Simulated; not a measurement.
# λ, α²F and ρ(T) of CaP2Rh2 (I4/mmm), part 2 of 3

The plan: relax CaP2Rh2 (I4/mmm), check its phonons, and, if the lattice is stable, compute its Eliashberg function and ρ(T).

DFT PBEsol, scalar-relativistic, plane waves, PAW.

So far. Step 2 (Relaxing cell and atoms): The largest force is now 2.9e-5 eV/Å and the largest stress component 0.0035 GPa. Step 3 (Tight relaxation): The largest force is now 7.0e-4 eV/Å and the largest stress component 0.0031 GPa, small enough for phonons. The relaxed cell has a = 3.979, c = 9.651 Å (conventional setting).

**4. Coupling and resistivity: q 3×3×3, k 9×9×9, scattering 16×16×16**

Phonons, couplings and the Boltzmann equation in one run.

The input, input.yaml:

```yaml
crystal:
  lattice:
    - [-1.9895229074, 1.9895229074, 4.8253746522]
    - [1.9895229074, -1.9895229074, 4.8253746522]
    - [1.9895229074, 1.9895229074, -4.8253746522]
  atoms:
    - { symbol: Ca, position: [0.0, 0.0, 0.0] }
    - { symbol: P, position: [0.6157312198, 0.6157312198, 0.0] }
    - { symbol: P, position: [0.3842687802, 0.3842687802, 0.0] }
    - { symbol: Rh, position: [0.75, 0.25, 0.5] }
    - { symbol: Rh, position: [0.25, 0.75, 0.5] }
kpoints:
  mp_grid: { grid: [9, 9, 9] }
hamiltonian:
  xc: pbesol
scf:
  occupations: { method: methfessel_paxton, width: 0.2 }
output:
  eigenvalues: true
phonons:
  method: dfpt
  qmesh: [3, 3, 3]
  temperatures: { t_max: 1000, t_step: 50 }
  qpath:
    path:
      - [0.0, 0.0, 0.0]
      - [0.0, 0.0, 0.5]
      - [0.25, 0.25, 0.25]
      - [0.0, 0.5, 0.0]
      - [0.0, 0.0, 0.0]
      - [0.5, 0.5, -0.5]
    npoints: 6
  electrical_resistivity:
    mesh: [16, 16, 16]
    temperatures: [20.0, 50.0, 80.0, 100.0, 150.0, 200.0, 273.0, 300.0, 400.0, 500.0, 600.0, 800.0]
  superconductivity: { mesh: [16, 16, 16] }
```

Run with:

```sh
> dft run input.yaml --threads 16 --pin off --max-ram 61440MiB --backend cuda --events-out ev --progress --plain --runs-dir out --max-vram 78GiB
```

Numbers of over 12 decimals in the logs are rounded to 6 here.

The log of the run:

```text
Warning: phonons: the dynamical matrix that this run interpolates holds no multipole term above the dipole-dipole one, and a site of this crystal is no centre of inversion, so its interpolated transverse optical and acoustic branches and sound speeds can stay off near Gamma, and the density of states and the thermodynamics with them. What a run solves at a wave vector of phonons.qpoints, Gamma apart, where the deck admits one, is free of this, and under fd what a larger phonons.supercell samples
[...]
Crystal: 5 atoms, lattice volume = 76.399 Å³
Basis set: ecut = 420 eV, 1493 PW (Γ), exchange–correlation on 80×80×80 points (8 copies of the dense FFT grid, shifted against one another)
Bands: 33, of which v1, the nominal top of the filled ones, is band 27 counted from 1 (26 counted from 0)
Symmetry: 16 space group operations
k-points: 75 of 729
[...]
SCF iter   1: F=—  HF=-15956.530135 eV  |F-HF|=—  |Δ(HF+E_count)|=         —  Δρ=6.67e-3  dr2=3.05e-2  ethr=1.77e-3  ⟨swp⟩=7.0  Hψ=11175  notcnv=0
[...]
SCF iter   2: F=—  HF=-15956.524746 eV  |F-HF|=—  |Δ(HF+E_count)|=   5.39e-3  S|Δr|=    0.00e0  Δρ=3.38e-3  dr2=9.27e-3  ethr=5.65e-5  ⟨swp⟩=2.2  Hψ=3754  notcnv=0
[...]
SCF iter  11: F=-15956.522485 eV  HF=-15956.522485 eV  |F-HF|=1.82e-12  |Δ(HF+E_count)|=    0.00e0  S|Δr|=    0.00e0  Δρ=2.67e-8  dr2=5.12e-13  ethr=1.00e-12  ⟨swp⟩=5.0  Hψ=9746  notcnv=0
SCF 1 converged in 11 iterations: F = -15956.522485 eV  dr2 = 5.12e-13
[...]
SCF iter   1: F=—  HF=-15956.522482 eV  |F-HF|=—  |Δ(HF+E_count)|=         —  Δρ=8.00e-7  dr2=2.07e-10  ethr=6.56e-7  ⟨swp⟩=3.1  Hψ=17576  notcnv=0
eigensolver tolerance schedule: the retry pair's looser diagonalisation over-reported the residual by 1711267.57 of it (diagonalisation noise at an unbounded share of the residual, at the tolerance the schedule requests for it); recorded, not acted on — ethr = c·dr2/N_el stays at c = 1.0e-1
[...]
SCF 2 converged in 4 iterations: F = -15956.522485 eV  dr2 = 4.16e-12
[...]
SCF 3 converged in 11 iterations: F = -15956.522485 eV  dr2 = 5.09e-13
[...]
SCF converged after 11 iterations
[...]
Hall coefficient in a weak field at 50 K (a third of the trace): -2.606e-10 m³/C (as a tensor it moves by 20.5 % between the two finest meshes); by each state's relaxation time: -2.439e-10 m³/C; by a constant relaxation time: 2.450e-10 m³/C
  mean free path at 80 K (of a tensor a third of its trace): 56.8 nm by what each carries, 33.9 by the Fermi surface alone
[...]
the resistivity times a path that all electrons share, by the Fermi surface of the deck's mesh alone (a third of the trace): 2.215e-15 Ω·m²
  not converged in the mesh (λ; λ_tr; the resistivity at 20 K by 28.82 %; the resistivity at 50 K by 14.84 %; the resistivity at 80 K by 12.34 %; the resistivity at 100 K by 11.53 %; the resistivity at 150 K by 10.69 %; the resistivity at 200 K by 10.33 %; the resistivity at 273 K by 9.96 %; the resistivity at 300 K by 9.84 %; the resistivity at 400 K by 9.34 %; the resistivity at 500 K by 8.85 %; the resistivity at  [...]
  vibrations of 27 cells: unjudged by the run; compare a larger repeat
  the changes of the potential over all sites missed a rigid shift's by 0.00 % (the site terms' by 0.00 %)
  at the force constants' own smearing the fine mesh and the k-points of their solves give squared frequencies that differ by 1.7 % of the larger at the most, at (0, 0, 0)
--- Superconductivity: potentials and phonons of a 3×3×3 supercell ---
           mesh         λ    ħω_log (meV)  μ* declared at (meV)
       16×16×16    0.5256          24.010               29.909
          8×8×8    0.4233          24.024               29.829
          4×4×4    0.2471          24.589               30.184
  λ by the species' shares of the modes' patterns: Ca 0.0571, P 0.2149, Rh 0.2536
  with the Fermi level up to 56.7 meV (the hardest mode) off, states and modes as they are: density of states 1.3645 to 2.6361 /eV of one spin and cell, λ 0.4489 to 0.7620
  transition temperature on the deck's mesh (K), isotropic and anisotropic, restricted to the Fermi surface (FSR) and over the full bandwidth (FBW), and the last with the density of states resolved in a narrower window:
        μ*   McMillan   Allen–Dynes      iso. FSR      iso. FBW    aniso. FSR    aniso. FBW  narrow window
      0.08      5.288         5.433         4.928         5.521         5.356         5.340          5.359
      0.10      4.097         4.199         3.699         4.113         4.097         4.044          4.065
      0.12      3.059         3.128         2.678         2.945         3.040         2.964          2.989
      0.13      2.600         2.656         2.244         2.450         2.584         2.502          2.529
      0.14      2.182         2.228         1.858         2.011         2.176         2.090          2.120
      0.16      1.470         1.498         1.223         1.297         1.494         1.408          1.441
      0.20      0.524         0.533         0.431         0.426         0.601         0.536          0.568
  isotope coefficients −∂ln Tc/∂ln M under μ* = 0.13, the force constants as they are, of the isotropic transitions restricted to the Fermi surface and over the full bandwidth: Ca 0.030 and 0.033, P 0.026 and 0.039, Rh 0.289 and 0.312
  gaps at the Fermi level over the full bandwidth under μ* = 0.1, 1.011 K: 0.384 to 0.791 meV
[...]
not converged in the mesh (λ, the transition temperature): between neighbouring meshes, the two finest first, λ moves by 19.47 % and 41.63 % and the anisotropic transition temperature over the full bandwidth at μ* = 0.13 by 66.60 % and (not known); converged means that the two finest part by at most 2.00 % and 5.00 %
  vibrations of 27 cells: unjudged by the run; compare a larger repeat
[...]
```

It took 92 s on 1 × NVIDIA GB200 with 16 threads of Arm Neoverse V2, shared host; peak memory 6.3 GiB.

Numbers from this step:

```
zero-point energy                                                              : 0.2037 eV/cell
share of imaginary modes in the plain interpolation between solved wavevectors : 0
highest frequency, solved or plainly interpolated                              : 431.6 cm⁻¹
Debye temperature (second moment)                                              : 436 K
resistivity at 300 K                                                           : 63.08 μΩ cm, mean of the axes
coupling constant λ                                                            : 0.5256
density of states at the Fermi level                                           : 1.665 states/eV a spin and cell
log mean phonon energy ħω_log                                                  : 24.01 meV
transport coupling constant λ_tr                                               : 0.5007, 0.5007, 0.4817 (xx, yy, zz)
Drude plasma energy                                                            : 2.573, 2.573, 4.081 eV (xx, yy, zz)
resistivity times mean free path                                               : 27.25, 27.25, 11.94 × 10⁻¹⁶ Ω m² (xx, yy, zz)
second-moment phonon energy ħω₂                                                : 29.91 meV
```

Resistivity, by row:

```csv
T (K),ρ_xx (μΩ cm),ρ_yy,ρ_zz,"ρ by Ziman's lowest order, mean","ρ by relaxation times, mean",within 2 % of the coarser mesh
20,0.04384,0.04384,0.01595,0.06963,0.03881,no
50,2.361,2.361,0.8329,2.516,1.879,no
80,8.629,8.629,3.099,8.055,6.836,no
100,14.27,14.27,5.162,12.78,11.3,no
150,30.81,30.81,11.25,26.13,24.44,no
200,48.06,48.06,17.54,39.74,38.15,no
273,71.87,71.87,26.09,58.54,57.04,no
300,80.11,80.11,29.01,65.08,63.56,no
400,108,108,38.81,87.48,85.53,no
500,132.3,132.3,47.24,107.4,104.5,no
600,153.9,153.9,54.61,125.4,121.3,no
800,191.5,191.5,67.31,157.3,150.5,no
```

By its own test the run is not converged in the mesh. λ = 0.526 and 63.1 μΩ cm at 300 K. The run's own test puts 10 % between its two finest meshes on the component of the resistivity at 300 K that moves most, so it is not converged. By the run's own test λ moves by 19 % between its two finest scattering meshes.

(Continued in part 3 of 3.)

[Logs are printed without paths, hosts, clocks, repeated set-up lines and the standing remarks that a program may print on its own settings, such as how far it seeks lower states.]

[Hosts, paths, dates, database ids (printed as entryN), source tags and the programs' standing remarks are cut or masked in the printed files.]
